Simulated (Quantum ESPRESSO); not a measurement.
Entries from a set of simulations; values are calculated unless marked as measured. Some values are withheld and marked by numbers in brackets.

```xyz
2
Lattice="-2.566 0.000 2.566 0.000 2.566 2.566 -2.566 2.566 0.000" Properties=species:S:1:pos:R:3 pbc="T T T" subject="MgS (Niningerite): phonons by linear response" method="DFT LDA, scalar-relativistic, plane waves, PseudoDojo norm-conserving pseudopotentials" program="Quantum ESPRESSO 7.5" settings_of_one_run="cutoff 92 Ry, 8×8×8 k-mesh, fixed occupations, response threshold 1.00e-18, field response on, 4×4×4 q-mesh" notes="These are harmonic frequencies at zero temperature: anharmonic shifts and linewidths and thermal expansion are left out." space_group_after_relaxation="Fm-3m" volume_per_atom="16.9 Å³" gap_on_the_k_mesh="2.65 eV" highest_optical_zone_centre_mode_no_lo_to_term="251.4 cm⁻¹" highest_mode_moved_by_the_lo_to_term="[1]" mean_high_frequency_dielectric_constant="5.65" largest_born_charge_in_size_third_of_the_trace="2.31 e" mean_static_dielectric_constant="14.5" q_mesh="4×4×4" lowest_mode_on_the_q_mesh_acoustic_ones_at_the_zone_centre_apart="108.3 cm⁻¹" zero_point_energy_per_atom="42.8 meV" heat_capacity_at_300_k="22.4 J/(mol atoms K)" vibrational_entropy_at_300_k="25.0 J/(mol atoms K)" imaginary_modes_on_the_q_mesh="none"
Mg    0.000    0.000    0.000
S    -2.566    2.566    2.566
```

Fill in the bracketed values.

[1] highest mode moved by the LO-TO term (MgS (Niningerite)): 403.2 cm⁻¹. MgS (Niningerite) is dynamically stable on the 4×4×4 mesh; its spectrum reaches 403 cm⁻¹.

Measured cost of this study's runs, whether or not they are used above (LDA, MgS, 2 atoms), on shared hosts:

| program | run | k-mesh | cutoff | q-mesh | hardware | runs | wall time |
| --- | --- | --- | --- | --- | --- | --- | --- |
| Quantum ESPRESSO's pw.x | SCF | 6×6×6 | 92 Ry | – | 4 MPI ranks of Intel Xeon at 2.70GHz | 1 | 5.7 s |
| Quantum ESPRESSO's pw.x | cell relaxation | 8×8×8 | 110 Ry | – | 4 MPI ranks of Intel Xeon at 2.70GHz | 1 | 39 s |
| Quantum ESPRESSO's pw.x | SCF | 8×8×8 | 92 Ry | – | 4 MPI ranks of Intel Xeon at 2.70GHz | 3 | 7.3 to 14 s each |
| Quantum ESPRESSO's ph.x | phonons by linear response | 8×8×8 | 92 Ry | 4×4×4 | 4 MPI ranks of Intel Xeon at 2.70GHz | 1 | 58 min |
| Quantum ESPRESSO's q2r.x | real-space force constants | 8×8×8 | 92 Ry | 4×4×4 | 1 thread of Intel Xeon at 2.70GHz | 1 | 0.78 s |
| Quantum ESPRESSO's matdyn.x | phonon dispersion | 8×8×8 | 92 Ry | 4×4×4 | 1 thread of Intel Xeon at 2.70GHz | 3 | 0.78 to 0.82 s each |
| Quantum ESPRESSO's matdyn.x | phonon density of states | 8×8×8 | 92 Ry | 4×4×4 | 1 thread of Intel Xeon at 2.70GHz | 1 | 4.8 s |
| Quantum ESPRESSO's dynmat.x | zone-centre modes, IR and Raman | 8×8×8 | 92 Ry | – | 1 thread of Intel Xeon at 2.70GHz | 2 | 0.69 to 0.81 s each |
| Quantum ESPRESSO's dynmat.x | zone-centre modes, IR and Raman (altered settings) | 8×8×8 | 92 Ry | – | 1 thread of Intel Xeon at 2.70GHz | 1 | 0.75 s |
| Quantum ESPRESSO's ph.x | phonons by linear response | 8×8×8 | 92 Ry | – | 4 MPI ranks of Intel Xeon at 2.70GHz | 2 | 1.7 to 2 min each |

Each time is that of one step. Some steps read the files of earlier runs, which need not all be listed here.

[Host names and launcher messages were left out of these logs when they were recorded.]

[Logs are printed without paths, hosts, clocks, repeated set-up lines and the standing remarks that a program may print on its own settings, such as how far it seeks lower states.]

[Hosts, paths, dates, database ids (printed as entryN), source tags and the programs' standing remarks are cut or masked in the printed files.]
